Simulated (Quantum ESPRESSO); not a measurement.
# NaCrO2: parallel and opposed starts, part 3 of 3

Does NaCrO2 prefer parallel or opposed moments, or none?

Quantum ESPRESSO 7.5; WC with U = 3.5 eV on Cr d (ortho-atomic projectors); plane waves with GBRV 1.5 PBEsol potentials, no spin-orbit coupling.

So far, absolute magnetization (μB): step 2 (start 1: ferro +) 3.17.

### Step 6. Run 5, typed as no spin polarisation

Contents of pw.in:

```
&CONTROL
  calculation = 'scf'
  prefix = 'pwscf'
  outdir = './tmp'
  pseudo_dir = './pseudo'
  disk_io = 'nowf'
/
&SYSTEM
  ibrav = 0
  celldm(1) = 8
  nat = 4
  ntyp = 3
  ecutwfc = 40
  ecutrho = 280
  nbnd = 32
  input_dft = 'wc'
  occupations = 'smearing'
  smearing = 'fd'
  degauss = 0.00734986
/
&ELECTRONS
  conv_thr = 8d-09
  electron_maxstep = 150
  mixing_beta = 0.3
/
ATOMIC_SPECIES
Na     22.9898 na_pbesol_v1.5.uspp.F.UPF
Cr     51.9961 cr_pbesol_v1.5.uspp.F.UPF
O      15.9990 o_pbesol_v1.2.uspp.F.UPF
CELL_PARAMETERS alat
   0.3532375735361    0.2039418081532    1.2411037096000
  -0.3532375735361    0.2039418081532    1.2411037096000
   0.0000000000000   -0.4078836163299    1.2411037096000
ATOMIC_POSITIONS crystal
Na      0.5000000000    0.5000000000    0.5000000000
Cr      0.0000000000    0.0000000000    0.0000000000
O       0.2671962800    0.2671962800    0.2671962800
O       0.7328037200    0.7328037200    0.7328037200
K_POINTS automatic
8 8 8 0 0 0
HUBBARD {ortho-atomic}
U Cr-3d 3.5000
```

On the command line:

```
> OMP_NUM_THREADS=1 mpirun -n 4 pw.x -nk 4 -in pw.in > pw.out
```

Log:

```text
     [... lines left out ...]
Program PWSCF v.7.5 starts
     [... lines left out ...]
     number of atoms/cell      =            4
     [... lines left out ...]
     number of electrons       =        35.00
     number of Kohn-Sham states=           32
     kinetic-energy cutoff     =      40.0000  Ry
     charge density cutoff     =     280.0000  Ry
     scf convergence threshold =      8.0E-09
     [... lines left out ...]
     12 Sym. Ops., with inversion, found
     [... lines left out ...]
     number of k points=    65  Fermi-Dirac smearing, width (Ry)=  0.0073
     [... lines left out ...]
     iteration # 15     ecut=    40.00 Ry     beta= 0.30
     [... lines left out ...]
     Tr[ns(  2)] =   4.26548
     [... lines left out ...]
     the Fermi energy is    10.4117 ev
!    total energy              =    -335.25823107 Ry
     estimated scf accuracy    <          7.7E-10 Ry
     smearing contrib. (-TS)   =      -0.00888960 Ry
     [... lines left out ...]
     convergence has been achieved in  15 iterations
```

The job ended after 39 s (4 MPI ranks of Arm Neoverse V2, shared host; peak memory 0.38 GiB).

This step gave:

| Item | Value |
| --- | --- |
| smearing term TS | 0.1209 eV |
| final state | non-magnetic (no spin polarisation) |

### Step 7. A faulty input

One input was spoiled on purpose, to see how the program answers.

Contents of pw.in:

```
&CONTROL
  calculation = 'scf'
  prefix = 'pwscf'
  outdir = './tmp'
  pseudo_dir = './pseudo'
  disk_io = 'nowf'
/
&SYSTEM
  ibrav = 0
  nat = 4
  ntyp = 3
  ecutwfc = 40
  ecutrho = 280
  nbnd = 33
  input_dft = 'wc'
  occupations = 'smearing'
  smearing = 'fd'
  degauss = 0.00734986
  nspin = 2
  starting_magnetization(1) = 0
  starting_magnetization(2) = 0.2143
  starting_magnetization(3) = 0
/
&ELECTRONS
  conv_thr = 8d-09
  electron_maxstep = 50
  mixing_beta = 0.003
  mixing_ndim = 1
/
ATOMIC_SPECIES
Na     22.9898 na_pbesol_v1.5.uspp.F.UPF
Cr     51.9961 cr_pbesol_v1.5.uspp.F.UPF
O      15.9990 o_pbesol_v1.2.uspp.F.UPF
CELL_PARAMETERS angstrom
   1.4954021916    0.8633708578    5.2541103959
  -1.4954021916    0.8633708578    5.2541103959
   0.0000000000   -1.7267417157    5.2541103959
ATOMIC_POSITIONS crystal
Na      0.5000000000    0.5000000000    0.5000000000
Cr      0.0000000000    0.0000000000    0.0000000000
O       0.2671962800    0.2671962800    0.2671962800
O       0.7328037200    0.7328037200    0.7328037200
K_POINTS automatic
8 8 8 0 0 0
HUBBARD {ortho-atomic}
U Cr-3d 3.5000
```

Log:

```text
     [... lines left out ...]
Program PWSCF v.7.5 starts
     [... lines left out ...]
     number of atoms/cell      =            4
     [... lines left out ...]
     number of electrons       =        35.00
     number of Kohn-Sham states=           33
     kinetic-energy cutoff     =      40.0000  Ry
     charge density cutoff     =     280.0000  Ry
     scf convergence threshold =      8.0E-09
     [... lines left out ...]
     12 Sym. Ops., with inversion, found
     [... lines left out ...]
     number of k points=    65  Fermi-Dirac smearing, width (Ry)=  0.0073
     [... lines left out ...]
     iteration # 50     ecut=    40.00 Ry     beta= 0.00
     [... lines left out ...]
     estimated scf accuracy    <       0.00488748 Ry
     total magnetization       =     3.00 Bohr mag/cell
     absolute magnetization    =     3.18 Bohr mag/cell
     [... lines left out ...]
     convergence NOT achieved after  50 iterations: stopping
[key lines of the parts left out:]
total energy              =    -335.47898374 Ry
```

It took 3.8 min on 4 MPI ranks; peak memory 0.58 GiB.

Residual by cycle:

cycle, log10 residual and a bar from the least value:
```
        1        1.1 ##############################
        5        0.3 ###################
       10       -0.6 #######
       14       -0.8 #####
       19       -0.9 ####
       23       -0.9 ###
       28       -1.0 ##
       32       -1.1 ##
       37       -1.1 #
       41       -1.1 #
       46       -1.2 
       50       -1.2
```

The run stopped without converging, so none of its numbers is a property of the system.

After 50 cycles the residual stands at 0.066, against 0.11 at cycle 26 and a least value of 0.066. The cap of 50 cycles in the input ended the loop.

The fault put into the input: mixing far too weak.

### Step 8. Ranking

An order is kept where moments of 0.15 μB or more survive with the typed signs; meshes match where a doubled cell samples the same k points as the first cell.

Orders:

```csv
start,final state,typed order kept,energy over the lowest (meV a seeded atom),largest site moment (μB),net moment (μB a cell of the first run),mesh matched,CPU time (s)
ferro +,ferromagnetic,yes,7.948,2.524,3,yes,265.6
"antiferro q=(1/2,1/2,1/2) +-",antiferromagnetic,yes,7.932,2.523,0,yes,1961
"antiferro q=(0,0,1/2) +-",antiferromagnetic,yes,0,2.49,0,yes,1183
"antiferro q=(0,1/2,1/2) +-",antiferromagnetic,yes,0.2862,2.49,0,yes,2368
no spin polarisation,non-magnetic,-,3024,0,0,yes,156.3
```

### Step 9. Occupations of the corrected shells in the lowest state

Occupations of the Hubbard shells:

```csv
block,type,shell,spin,electrons,occupation numbers
3,Cr1,3d,up,3.582,0.297 0.312 0.990 0.991 0.992
3,Cr1,3d,down,0.5804,0.057 0.059 0.060 0.198 0.205
4,Cr2,3d,up,0.5804,0.057 0.059 0.060 0.198 0.205
4,Cr2,3d,down,3.582,0.297 0.312 0.990 0.991 0.992
```

### Step 10. Results

| Item | Value |
| --- | --- |
| lowest state found | antiferromagnetic (from antiferro q=(0,0,1/2) +-) |
| largest site moment | 2.49 μB |
| next state with moments | antiferromagnetic, 0.286 meV a seeded atom higher |
| state without moments (under the same U) | 3024 meV a seeded atom higher |

What this shows: The two lowest states lie so close that the mesh, the smearing, the functional or spin–orbit coupling could swap them. Under a U the spinless run pays the Hubbard penalty of a partly filled shell, so its energy overstates what forming the moments gains. This is the lowest of 5 collinear or spinless starts, no proof of the ground state. The pseudopotentials were made with another functional, an inconsistency that can move energies. Energies are free energies at an electronic temperature of 1160 K, which lowers moments and differences where the moments are itinerant. In another run degenerate orbitals of a corrected shell are partly filled, so under the U its energy may be too high.

[Logs and program files are shortened in this print: banners, set-up blocks, solver, clock and traceback lines can be left out without a mark of their own.]

[Logs are printed without paths, hosts, clocks, repeated set-up lines and the standing remarks that a program may print on its own settings, such as how far it seeks lower states.]

[Hosts, paths, dates, database ids (printed as entryN), source tags and the programs' standing remarks are cut or masked in the printed files.]

[Where a cell is said to come from a database of computed structures, the database is the Materials Project.]
